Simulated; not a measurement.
## Quasiparticle gap of Diamond (Fd-3m, 2 atoms a cell)

Aim: the quasiparticle gap of Diamond (Fd-3m, 2 atoms a cell), starting from HSE06.

Calculated with an electronic-structure code; HSE06, then G0W0 on it, plane waves, PAW.

**What was measured.**

- Gap 5.47 eV: experimental band gap used as input; bulk crystal (quoted in “Enhanced Electron Emission Performance and Air‐Surface Stability in ScO‐Terminated Diamond for Thermionic Energy Converters”, 2024, pmc:11600692).

- Gap 5.5 eV: band gap, experimental literature value; bulk crystal (quoted in “Fermi level pinning by defects can explain the large reported carbon 1s binding energy variations in diamond”, 2019, arxiv:1902.02958).

Most raw output is cut from this account.

In doubt: masses and optical values from hybrid runs of this build are listed as unsure (step 3), which bears on the screening that GW takes from such a start.

## (1) Starting point

It takes space group Fd-3m (No. 227, cubic). The conventional cell has a = 3.567 Å, b = 3.567 Å, c = 3.567 Å, α = 90.00°, β = 90.00°, γ = 90.00°. Nearest to C lie 4 C at 1.54 Å.

The cell and positions come from the Crystallography Open Database and are kept as given unless a step says otherwise.

## (2) HSE06 levels on the mesh and at the corners of the zone

HSE06 mixes in a quarter of exact exchange at short range. Exchange couples all pairs of k points, which makes a full band path dear, so levels are read on the mesh and at chosen points.

This step: DFT, HSE06, plane waves, PAW; PAW set soft_1.

The input, input.yaml:

```yaml
crystal:
  lattice:
    - [0.0, 1.78337, 1.78337]
    - [1.78337, 0.0, 1.78337]
    - [1.78337, 1.78337, 0.0]
  atoms:
    - { symbol: C, position: [0.0, 0.0, 0.0] }
    - { symbol: C, position: [0.25, 0.25, 0.25] }
kpoints:
  mp_grid: { grid: [8, 8, 8] }
  band_path:
    path:
      - [0.0, 0.0, 0.0]
      - [0.5, 0.0, 0.5]
      - [0.625, 0.25, 0.625]
      - [0.375, 0.375, 0.75]
      - [0.5, 0.5, 0.5]
      - [0.5, 0.25, 0.75]
      - [0.35, 0.0, 0.35]
    npoints: 1
hamiltonian:
  xc: hse06
  pseudopotentials: { kind: paw, paw: { folder: soft_1 } }
scf:
  occupations: { method: fixed }
  n_extra_bands: 4
output:
  eigenvalues: true
```

Launch:

```console
> dft run input.yaml --threads 3 --pin off --max-ram 92160MiB --backend cuda --events-out ev --progress --plain --runs-dir out --devices 1 --max-vram 13GiB
```

It took 14 s on 1 × NVIDIA H100 80GB HBM3 (shared by 6 runs) with 3 threads of AMD EPYC 7R13 (Zen 3), shared host; peak memory 1 GiB.

This step gave:

| Quantity | Value |
| --- | --- |
| gap | 5.289 eV |
| valence top at | Γ |
| conduction bottom at | k = (0.000, 0.375, 0.375) |
| least direct gap | 6.976 eV |
| exact-exchange fraction | 0.25 |

The gap is indirect, with the least direct gap 1.69 eV higher.

## (3) One-shot GW

G0W0 replaces the xc potential by the self-energy, built once from these orbitals. Only a window of levels is corrected, while the sums run over the empty bands that the input names. This step takes PAW set soft_1 files.

This step: G0W0 on HSE06, plane waves, PAW; PAW set soft_1.

input.yaml, the sections that differ from step 2:

```yaml
kpoints:
  mp_grid: { grid: [8, 8, 8] }
scf:
  occupations: { method: fixed }
gw:
  n_empty_bands: 33
  ecut_chi: 120
  qp_bands: [v2, c2]
  qp_kpoints: band_edges
  screening: { model: contour_deformation }
# crystal, hamiltonian: as in step 2
# output: removed
```

Wall time 33 s (1 × NVIDIA H100 80GB HBM3 (shared by 6 runs) with 3 threads); peak memory 1.1 GiB.

This step gave:

| Property | Result |
| --- | --- |
| bands summed | 37 |
| RPA ε∞ on this mesh (eigenvalues) | 4.994, 4.994, 4.994 |
| plane waves in the screening matrix | 27 |
| q-points in the mesh | 512 |
| G0W0 gap on the mesh | 5.734 eV |
| k of the valence top | 0, 0, 0 |
| k of the conduction bottom | 0, 0.375, 0.375 |
| starting gap on the mesh | 5.289 eV |
| Z at the valence top | 0.8477 |
| Z at the conduction bottom | 0.8573 |
| least direct G0W0 gap on the computed points | 7.695 eV |

The gap on the mesh goes from 5.29 eV to 5.73 eV, a correction of +0.45 eV. Between the two edge states, bare exchange in place of the xc potential would open the gap by 6.81 eV, and correlation takes back 6.37 eV.

Limits: finite bands, cutoff and mesh. v1 is the top filled band, c1 the lowest empty one. Levels before and after the correction, in eV, zero at the valence-band top of each column:

```
       conduction bottom  valence top
HSE06               5.29         0.00
 G0W0               5.73         0.00
```

```
                       level  occupation  energy (eV)
HSE06                Γ v2-v1           2        0.000
HSE06                Γ c1-c2           0        6.976
HSE06  (0 0.375 0.375) v2-v1           2       -6.262
HSE06     (0 0.375 0.375) c1           0        5.289
HSE06     (0 0.375 0.375) c2           0        7.972
 G0W0                Γ v2-v1           2        0.000
 G0W0                Γ c1-c2           0        7.695
 G0W0  (0 0.375 0.375) v2-v1           2       -6.328
 G0W0     (0 0.375 0.375) c1           0        5.734
 G0W0     (0 0.375 0.375) c2           0        8.339
```

The parts of the quasiparticle energy at the two band edges (eV; QP = start + Σx + Σc − Vxc):

```
 run               edge  start      Σx     Σc     Vxc     Z     QP
G0W0        valence top  12.73  -20.17   1.89  -18.28  0.85  12.73
G0W0  conduction bottom  18.02   -9.43  -4.48  -14.36  0.86  18.46
```

For a hybrid start, Vxc holds its share of exact exchange.

## (4) Outcome

- HSE06 gap: 5.29 eV, indirect
- G0W0 gap on the mesh: 5.73 eV, from k = Γ to k = (0.000, 0.375, 0.375)
- GW settings: 8×8×8 mesh, 33 empty bands, screening to 120 eV, PAW set soft_1 files
- known limits: not at the basis limit

The correction moves the gap on the mesh from 5.29 eV to 5.73 eV (+0.45 eV): the valence edge shifts by +0.001 eV and the conduction edge by +0.45 eV on the run's own scale. Z is 0.85 and 0.86 at the edges, as usual for well-defined quasiparticles. The GW step took 33 s, about 2.4 times the 14 s of the HSE06 step. Bands and cutoff are finite, so the gap is not at the basis limit. The miss can reach some tenths of an eV and take either sign; the mesh is an error of its own. Against experiment, by G0W0@HSE06: the gap of 5.73 eV lies +0.26 eV from the measured 5.47 eV (kind not stated, quoted 2024); the gap of 5.73 eV lies +0.23 eV from the measured 5.5 eV (kind not stated, quoted 2019). The calculation has static nuclei and no excitons; a measured gap holds zero-point and thermal motion, which mostly lowers it.

[Paths, hosts, dates, memory and timing lines, banners, echoed tables and standing remarks are left out of the program output.]

[Logs are printed without paths, hosts, clocks, repeated set-up lines and the standing remarks that a program may print on its own settings, such as how far it seeks lower states.]

[Runs of the session that timed out or met a known fault of the program may be left out.]

[Cells called generated may have been cut or substituted from an entry of the Crystallography Open Database or the Materials Project.]

[Hosts, paths, dates, database ids (printed as entryN), source tags and the programs' standing remarks are cut or masked in the printed files.]
